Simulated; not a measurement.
## A convergence test on LaRhO3 (Pnma): k mesh of the density

Wanted: the cheapest k mesh of the density that holds the LDA gap of LaRhO3 (Pnma).

Method: DFT, LDA, plane waves, PAW.

## (1) Set-up

The structure is orthorhombic, space group Pnma (No. 62). Conventional cell: a = 5.700 Å, b = 7.897 Å, c = 5.524 Å, α = 90.00°, β = 90.00°, γ = 90.00°. Nearest to La lie 8 O at 2.37 to 2.75 Å. Nearest to Rh lie 6 O at 2.04 to 2.07 Å. Nearest to O lie 2 Rh at 2.05 to 2.07 Å and 3 La at 2.40 to 2.75 Å. O has 2 Rh at 2.04 Å and 2 La at 2.37 to 2.48 Å nearest. Farther neighbours and most contacts between anions are not listed.

The cell and positions come from the Crystallography Open Database and are kept as given unless a step says otherwise. Spin-orbit coupling is left out unless a step names it. The default PAW set here is soft_2. Its files were made with PBE.

## (2) k mesh of the density: 2×2×2

Input file input.yaml:

```yaml
crystal:
  lattice:
    - [5.7005, 0.0, 0.0]
    - [0.0, 7.8968, 0.0]
    - [0.0, 0.0, 5.5242]
  atoms:
    - { symbol: La, position: [0.44296, 0.25, 0.51397] }
    - { symbol: La, position: [0.05704, 0.75, 0.01397] }
    - { symbol: La, position: [0.94296, 0.25, 0.98603] }
    - { symbol: La, position: [0.55704, 0.75, 0.48603] }
    - { symbol: Rh, position: [0.0, 0.0, 0.5] }
    - { symbol: Rh, position: [0.5, 0.0, 0.0] }
    - { symbol: Rh, position: [0.5, 0.5, 0.0] }
    - { symbol: Rh, position: [0.0, 0.5, 0.5] }
    - { symbol: O, position: [0.2022, 0.0475, 0.803] }
    - { symbol: O, position: [0.2978, 0.9525, 0.303] }
    - { symbol: O, position: [0.7022, 0.4525, 0.697] }
    - { symbol: O, position: [0.7978, 0.5475, 0.197] }
    - { symbol: O, position: [0.7978, 0.9525, 0.197] }
    - { symbol: O, position: [0.7022, 0.0475, 0.697] }
    - { symbol: O, position: [0.2978, 0.5475, 0.303] }
    - { symbol: O, position: [0.2022, 0.4525, 0.803] }
    - { symbol: O, position: [0.0204, 0.25, 0.4082] }
    - { symbol: O, position: [0.4796, 0.75, 0.9082] }
    - { symbol: O, position: [0.5204, 0.25, 0.0918] }
    - { symbol: O, position: [0.9796, 0.75, 0.5918] }
kpoints:
  mp_grid: { grid: [2, 2, 2] }
  band_path:
    path:
      - [0.0, 0.0, 0.0]
      - [0.5, 0.0, 0.0]
      - [0.5, 0.5, 0.0]
      - [0.0, 0.5, 0.0]
      - [0.0, 0.0, 0.5]
      - [0.5, 0.0, 0.5]
      - [0.5, 0.5, 0.5]
      - [0.0, 0.5, 0.5]
      - [0.0, 0.3, 0.0]
    npoints: 1
hamiltonian:
  xc: lda
scf:
  occupations: { method: fixed }
  n_extra_bands: 10
output:
  eigenvalues: true
```

The run is started by

```bash
dft run input.yaml --threads 24 --pin off --max-ram 82944MiB --backend cuda --events-out ev --progress --plain --runs-dir out --devices 1 --max-vram 78GiB
```

Numbers of over 12 decimals in the logs are rounded to 6 here.

The program printed:

```text
scf.n_extra_bands = 10 over 92 filled bands (N_el = 184.0): the run solves 102 bands
GPUs: using 1 of 1 available (devices: 1).
Engine: dft, aarch64-unknown-linux-gnu
Pseudopotentials: kind: paw
Pseudopotential: La, paw, valence charge 11, recommended cutoff 420 eV (normal), La.paw
Pseudopotential: Rh, paw, valence charge 17, recommended cutoff 420 eV (normal), Rh.paw
Pseudopotential: O, paw, valence charge 6, recommended cutoff 420 eV (normal), O.paw
Functional definition: SPW92
  exchange = slater_x
  correlation = pw_c
device memory: the entry about to start is reckoned to put 14.4 GiB on a device that reports 142.6 GiB free (of which the cap on the GPU budget leaves the run 78.0 GiB)
GPU FFT provider: cuFFT
GPU libraries: cuBLAS 13.8.1, cuFFT 12.4.0, cuSOLVER 12.3.2
GPU matrix products: emulated (plane waves: as basis.precision tells), large ones in fixed point in workspaces of 1.00 GiB
Crystal: 20 atoms, lattice volume = 248.676 Å³
Basis set: ecut = 420 eV, 4875 PW (Γ)
Bands: 102, of which v1, the nominal top of the filled ones, is band 92 counted from 1 (91 counted from 0)
Symmetry: 8 space group operations
Space group: Pnma (ITA 62), of the structure as read, at distance tolerance 6.3e-5 Å
k-points: 8
Non-local potential: La, projectors of the file, l = 0: 3, l = 1: 2, l = 2: 2, l = 3: 3
Non-local potential: Rh, projectors of the file, l = 0: 3, l = 1: 2, l = 2: 2, l = 3: 1
Non-local potential: O, projectors of the file, l = 0: 2, l = 1: 2, l = 2: 1
PAW form: soft (Blöchl's): semilocal exchange-correlation on the pseudo side does not see the compensation charge
PAW frozen core: La, regenerated for the run's functional, and the local potential with it (the file was generated under x = pbe(κ = 0.804, μ = 0.219515), c = pbe(β = 0.066725))
PAW frozen core: Rh, regenerated for the run's functional, and the local potential with it (the file was generated under x = pbe(κ = 0.804, μ = 0.219515), c = pbe(β = 0.066725))
PAW frozen core: O, regenerated for the run's functional, and the local potential with it (the file was generated under x = pbe(κ = 0.804, μ = 0.219515), c = pbe(β = 0.066725))
PAW one-centre angular grid: La, 590 points (default); XC on 64 Gauss nodes
PAW one-centre angular grid: Rh, 590 points (default); XC on 64 Gauss nodes
PAW one-centre angular grid: O, 110 points (default); XC on 64 Gauss nodes
Initial density: superposition of atomic densities (neutral atoms: chi_scale 0, normalization atom), corrected by the library's trained network
Initial wavefunctions: pseudopotential atomic-orbital guess
GPU buffer pool allocated for 86400 grid points (all kernels)
GPU transforms: local potential and band sums: pruned to the plane-wave sphere, on 40×54×40
Functional: x = slater, c = lda
SCF iter   1: F=—  HF=-56096.789948 eV  |F-HF|=—  |Δ(HF+E_count)|=         —  Δρ=1.88e-2  dr2=7.38e-1  ethr=1.77e-3  ⟨swp⟩=4.0  Hψ=2718  notcnv=0  defer=50
preconditioner: auto → Resta (q_TF=auto, 2.595 Å⁻¹)  ε∞=8.9  [insulator: Δε(μ)=0.567 eV  Ē_g=10.036 eV  n_scr=66 (ndim 8)  ℏωp=28.3 eV  f_vac=0.000  ε∞_Penn≈8.9]
SCF iter   2: F=—  HF=-56096.622818 eV  |F-HF|=—  |Δ(HF+E_count)|=   1.67e-1  Δρ=6.62e-3  dr2=6.60e-2  ethr=4.01e-4  ⟨swp⟩=2.4  Hψ=1584  notcnv=0  defer=53
SCF iter   3: F=—  HF=-56096.611037 eV  |F-HF|=—  |Δ(HF+E_count)|=   1.18e-2  Δρ=3.13e-3  dr2=1.42e-2  ethr=3.58e-5  ⟨swp⟩=2.1  Hψ=1531  notcnv=0  defer=60
SCF iter   4: F=—  HF=-56096.608420 eV  |F-HF|=—  |Δ(HF+E_count)|=   2.62e-3  Δρ=1.49e-3  dr2=4.04e-3  ethr=7.74e-6  ⟨swp⟩=2.0  Hψ=1172  notcnv=0  defer=60
SCF iter   5: F=—  HF=-56096.607665 eV  |F-HF|=—  |Δ(HF+E_count)|=   7.55e-4  Δρ=3.37e-4  dr2=2.78e-4  ethr=2.20e-6  ⟨swp⟩=2.0  Hψ=1365  notcnv=0  defer=60
SCF iter   6: F=—  HF=-56096.606863 eV  |F-HF|=—  |Δ(HF+E_count)|=   8.02e-4  Δρ=6.77e-5  dr2=1.34e-5  ethr=1.51e-7  ⟨swp⟩=2.0  Hψ=1213  notcnv=0  defer=46
SCF iter   7: F=—  HF=-56096.607290 eV  |F-HF|=—  |Δ(HF+E_count)|=   4.27e-4  Δρ=4.88e-5  dr2=4.94e-6  ethr=7.26e-9  ⟨swp⟩=2.0  Hψ=1422  notcnv=0  defer=34
SCF iter   8: F=—  HF=-56096.607289 eV  |F-HF|=—  |Δ(HF+E_count)|=   9.79e-7  Δρ=8.68e-6  dr2=1.48e-7  ethr=2.68e-9  ⟨swp⟩=2.0  Hψ=1308  notcnv=0  defer=34
SCF iter   9: F=-56096.607289 eV  HF=-56096.607289 eV  |F-HF|=2.56e-9  |Δ(HF+E_count)|=   1.01e-8  Δρ=1.48e-6  dr2=6.55e-9  ethr=5.43e-11  ⟨swp⟩=18.0  Hψ=2972  notcnv=0
SCF 1 converged in 9 iterations: F = -56096.607289 eV  dr2 = 6.55e-9
[...]
device memory: the entry about to start is reckoned to put 10.7 GiB on a device that reports 142.6 GiB free (of which the cap on the GPU budget leaves the run 78.0 GiB)
NSCF: frozen V_eff on 9 k-points
SCF converged after 9 iterations
Free energy (F): -56096.607289 eV
Harris-Foulkes:  -56096.607289 eV  (|F-HF|=2.56e-9)
Internal energy: -56096.607289 eV  (E = F + TS)
E sigma→0 (E₀):  -56096.607289 eV
Fermi energy:    13.716831 eV
--- Per-component energies (eV) ---
  E_band       = -638.977814
  E_kinetic    = 5146.401813
  E_local      = -13768.459112  (includes V_loc(G=0)·N_el)
  E_nonlocal   = 2445.115435
  E_hartree    = 5082.543496
  E_xc         = -2304.841103
  E_vxc        = -2819.671606  (∫ρ·V_xc dr)
  E_paw        = -36597.982402  (= ΣΔE_a)
  E_vpaw       = -1807.484438  (= ΣTr[D̂ρ^β])
  E_aug_tail   = 0.034054  (compensation charges beyond the density's cutoff)
  E_ewald      = -16104.363323
  E_core_change = 4.943852  (= ΣΔE_core)
  E_smearing   = -0.000000  (= −TS)
  E_closure    = 0.000000  (closes the sum)
  Σ components = -56096.607289   (vs F -56096.607289, Δ=0.00e0)
--- Band table (eV; the first three rows and the last of 8) ---
  k-point 0: bands = [... 88 lower, 13.0831, 13.2439, 13.4912, 13.7168, 14.2565, 14.2931, 14.3971, 14.7096, ... 6 higher]
  k-point 1: bands = [... 88 lower, 13.0445, 13.0445, 13.4796, 13.4796, 14.4903, 14.4903, 15.5481, 15.5481, ... 6 higher]
  k-point 2: bands = [... 88 lower, 13.3531, 13.3531, 13.4949, 13.4949, 14.2641, 14.2641, 14.9249, 14.9249, ... 6 higher]
  k-point 7: bands = [... 88 lower, 13.3311, 13.3311, 13.3311, 13.3311, 14.5005, 14.5005, 14.5005, 14.5005, ... 6 higher]
```

Run time: 1.3 s. Hardware: 1 × NVIDIA GB200 (shared by 2 runs) with 24 threads of Arm Neoverse V2, shared host; peak memory 1.1 GiB.

Numbers from this step:

- gap: 0.5321 eV
- valence top at: Γ
- conduction bottom at: k = (0.000, 0.300, 0.000)
- least direct gap: 0.5396 eV

The gap is indirect, with the least direct gap 0.008 eV higher.

## (3) k mesh of the density: 4×4×4 (the default)

input.yaml, as its differences from that of step 2:

```diff
@@ -27,15 +27,10 @@
 kpoints:
-  mp_grid: { grid: [2, 2, 2] }
+  mp_grid: { grid: [4, 4, 4] }
   band_path:
     path:
-      - [0.0, 0.0, 0.0]
-      - [0.5, 0.0, 0.0]
-      - [0.5, 0.5, 0.0]
-      - [0.0, 0.5, 0.0]
-      - [0.0, 0.0, 0.5]
-      - [0.5, 0.0, 0.5]
-      - [0.5, 0.5, 0.5]
-      - [0.0, 0.5, 0.5]
-      - [0.0, 0.3, 0.0]
-    npoints: 1
+      - [[0.0, 0.0, 0.0], [0.5, 0.0, 0.0], [0.5, 0.5, 0.0], [0.0, 0.5, 0.0], [0.0, 0.0, 0.0], [0.0, 0.0, 0.5], [0.5, 0.0, 0.5], [0.5, 0.5, 0.5], [0.0, 0.5, 0.5], [0.0, 0.0, 0.5]]
+      - [[0.5, 0.0, 0.0], [0.5, 0.0, 0.5]]
+      - [[0.0, 0.5, 0.0], [0.0, 0.5, 0.5]]
+      - [[0.5, 0.5, 0.0], [0.5, 0.5, 0.5]]
+    npoints: 10
 hamiltonian:
@@ -43,3 +38,3 @@
 scf:
-  occupations: { method: fixed }
+  occupations: { method: fermi_dirac, width: 0.02 }
   n_extra_bands: 10
```

The program printed:

```text
[...]
GPUs: using 1 of 1 available (devices: 1).
[...]
concurrent solve slots: 14 of 24 are kept, ahead of what memory takes: no pass of the eigensolver takes more rounds on 14
[...]
GPU FFT provider: cuFFT
GPU libraries: cuBLAS 13.8.1, cuFFT 12.4.0, cuSOLVER 12.3.2
[...]
Crystal: 20 atoms, lattice volume = 248.676 Å³
Basis set: ecut = 420 eV, 4875 PW (Γ)
[...]
--- Band table (eV; the first three rows and the last of 27) ---
  k-point 0: bands = [... 88 lower, 13.0774, 13.2335, 13.4773, 13.7052, 14.2386, 14.2729, 14.3867, 14.6968, ... 6 higher]
  k-point 1: bands = [... 88 lower, 13.1624, 13.3027, 13.4320, 13.5875, 14.3828, 14.4141, 14.4579, 14.6297, ... 6 higher]
  k-point 2: bands = [... 88 lower, 13.0316, 13.0316, 13.4723, 13.4723, 14.4782, 14.4782, 15.5350, 15.5350, ... 6 higher]
  k-point 26: bands = [... 88 lower, 13.3228, 13.3228, 13.3228, 13.3228, 14.4829, 14.4829, 14.4829, 14.4829, ... 6 higher]
[key lines of the parts left out:]
SCF converged after 7 iterations
Free energy (F): -56096.352252 eV
Fermi energy:    13.950270 eV
```

Run time: 3.4 s. Hardware: 1 × NVIDIA GB200 (shared by 2 runs) with 24 threads; peak memory 1.1 GiB.

Numbers from this step:

```yaml
gap: 0.5244 eV
valence_top_at: Γ
conduction_bottom_at: k = (0.000, 0.300, 0.000)
least_direct_gap: 0.5334 eV
```

The gap is 0.524 eV, −0.008 eV from the run before at this level.

## (4) k mesh of the density: 6×4×6

input.yaml, the sections that differ from step 3:

```yaml
kpoints:
  mp_grid: { grid: [6, 4, 6] }
  band_path:
    path:
      - [0.0, 0.0, 0.0]
      - [0.5, 0.0, 0.0]
      - [0.5, 0.5, 0.0]
      - [0.0, 0.5, 0.0]
      - [0.0, 0.0, 0.5]
      - [0.5, 0.0, 0.5]
      - [0.5, 0.5, 0.5]
      - [0.0, 0.5, 0.5]
      - [0.0, 0.3, 0.0]
    npoints: 1
scf:
  occupations: { method: fixed }
  n_extra_bands: 10
# crystal, hamiltonian, output: as in step 3
```

The program printed:

```text
[...]
GPUs: using 1 of 1 available (devices: 1).
[...]
GPU FFT provider: cuFFT
GPU libraries: cuBLAS 13.8.1, cuFFT 12.4.0, cuSOLVER 12.3.2
[...]
Crystal: 20 atoms, lattice volume = 248.676 Å³
Basis set: ecut = 420 eV, 4875 PW (Γ)
Bands: 102, of which v1, the nominal top of the filled ones, is band 92 counted from 1 (91 counted from 0)
[... 1 set-up line as in the run before ...]
[...]
--- Band table (eV; the first three rows and the last of 48) ---
  k-point 0: bands = [... 88 lower, 13.0775, 13.2336, 13.4779, 13.7055, 14.2394, 14.2737, 14.3868, 14.6969, ... 6 higher]
  k-point 1: bands = [... 88 lower, 13.0223, 13.2657, 13.4691, 13.6324, 14.2769, 14.3336, 14.3809, 14.6612, ... 6 higher]
  k-point 2: bands = [... 88 lower, 13.1542, 13.3299, 13.3519, 13.5705, 14.3986, 14.5689, 14.7025, 14.7431, ... 6 higher]
  k-point 47: bands = [... 88 lower, 13.3230, 13.3230, 13.3230, 13.3230, 14.4835, 14.4835, 14.4835, 14.4835, ... 6 higher]
[key lines of the parts left out:]
SCF converged after 9 iterations
Free energy (F): -56096.356610 eV
Fermi energy:    13.705451 eV
```

The job ended after 2.9 s (1 × NVIDIA GB200 (shared by 2 runs) with 24 threads; peak memory 1.1 GiB).

This step gave:

```yaml
gap: 0.5249 eV
valence_top_at: Γ
conduction_bottom_at: k = (0.000, 0.300, 0.000)
least_direct_gap: 0.5339 eV
```

The gap is 0.525 eV, +0.001 eV from the run before at this level.

## (5) The series

Differences are against the last row; a negative gap means that bands overlap, and a run with a band path holds that path's time. Times are wall times on 1 × NVIDIA GB200 (shared by 2 runs) with 24 threads of Arm Neoverse V2, shared host, good to a factor of about two.

| k mesh of the density | gap (eV) | direct gap (eV) | gap error (eV) | energy error (meV/atom) | irreducible k | time |
| --- | --- | --- | --- | --- | --- | --- |
| 2×2×2 | 0.532 | 0.540 | +0.007 | −12.5 | 8 | 1.3 s |
| 4×4×4 | 0.524 | 0.533 | −0.001 | +0.2 | 27 | 3.4 s |
| 6×4×6 | 0.525 | 0.534 | +0.000 | +0.0 | 48 | 2.9 s |

## (6) Summary of results

| Quantity | Value |
| --- | --- |
| 2×2×2 | 0.532 eV |
| 4×4×4 | 0.524 eV |
| 6×4×6 | 0.525 eV |

In words: The gap holds to 0.02 eV from 2×2×2 on, the cheapest setting tried. At 2×2×2 the gap is off by +0.007 eV and the energy by −13 meV/atom. The gap is read over the mesh and added points near the edges, so meshes differ mainly through the density and, for a hybrid, the exchange operator. The runs have no spin polarisation. For a closed low-spin shell that is the natural state; where a d or f shell is open it is a constraint, and the gap is then not the crystal's own.

[Paths, hosts, dates, memory and timing lines, banners, echoed tables and standing remarks are left out of the program output.]

[Logs are printed without paths, hosts, clocks, repeated set-up lines and the standing remarks that a program may print on its own settings, such as how far it seeks lower states.]

[Runs of the session that timed out or met a known fault of the program may be left out.]

[Cells called generated may have been cut or substituted from an entry of the Crystallography Open Database or the Materials Project.]

[Hosts, paths, dates, database ids (printed as entryN), source tags and the programs' standing remarks are cut or masked in the printed files.]
